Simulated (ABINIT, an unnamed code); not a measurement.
Two runs on MgTe (Fm-3m).

```xyz
2
Lattice="0.0000 2.9724 2.9724 2.9724 0.0000 2.9724 2.9724 2.9724 0.0000" Properties=species:S:1:pos:R:3 pbc="T T T"
Mg    0.0000    0.0000    0.0000
Te    2.9724    2.9724    2.9724
```

The cell and positions are those that the Materials Project relaxed with its own functionals (PBE, PBE+U or r2SCAN), kept fixed. This is not the form that MgTe usually takes at ambient conditions. Spin-orbit coupling is left out unless a run names it.

The first (ABINIT, G0W0 on LDA, norm-conserving files, 4×4×4 mesh, 76 bands, screening to 141.5 eV, Godby-Needs plasmon pole) moved the gap on the mesh from 0.35 eV to 1.71 eV.

**Question.** What gap does the second give (ABINIT, G0W0 on LDA, norm-conserving files, 4×4×4 mesh, 76 bands, screening to 141.5 eV, von der Linden-Horsch plasmon pole)?

1.69 eV, that is −0.01 eV from the first. These two treatments agree here; that need not hold for other pole counts or grids.

In the G0W0 run levels were corrected at 2 k points alone, so a gap called «on the mesh» is the least over those, and an edge elsewhere would be missed.

The 4×4×4 mesh is coarse for this cell, which bears on the long-range parts of exchange and screening.

Wall times in the study that this comes from, which may hold more runs than are used here (ABINIT, LDA, MgTe, 2 atoms, cutoff 38 Ha), all on 4 MPI ranks of Intel Xeon Platinum 8488C (Sapphire Rapids), shared host:

| run | k-mesh | bands | screening cutoff | frequencies | runs | wall time |
| --- | --- | --- | --- | --- | --- | --- |
| SCF | 6×6×6 | – | – | – | 1 | 9.7 s |
| states at fixed density | 4×4×4 | 185 | – | – | 1 | 52 s |
| screening | 4×4×4 | 76 | 5.2 Ha | plasmon pole | 1 | 19 s |
| G0W0 self-energy | 4×4×4 | 76 | 5.2 Ha | plasmon pole | 2 | 5.2 to 6.7 s each |

Each time is that of one step. Some steps read the files of earlier runs, which need not all be listed here.

[Paths, hosts, dates, memory and timing lines, banners, echoed tables and standing remarks are left out of the program output.]

[Logs are printed without paths, hosts, clocks, repeated set-up lines and the standing remarks that a program may print on its own settings, such as how far it seeks lower states.]

[Runs of the session that timed out or met a known fault of the program may be left out.]

[Hosts, paths, dates, database ids (printed as entryN), source tags and the programs' standing remarks are cut or masked in the printed files.]

[G0W0 gaps are taken among the corrected bands and points alone; a level outside them can change the order at an edge.]

[Where the unnamed code stands beside ABINIT at settings called matched, ABINIT's density can come from a denser mesh and the files from another edition; pairs whose starting gaps differed by over 0.03 eV were left out, so agreement reads better than it is.]
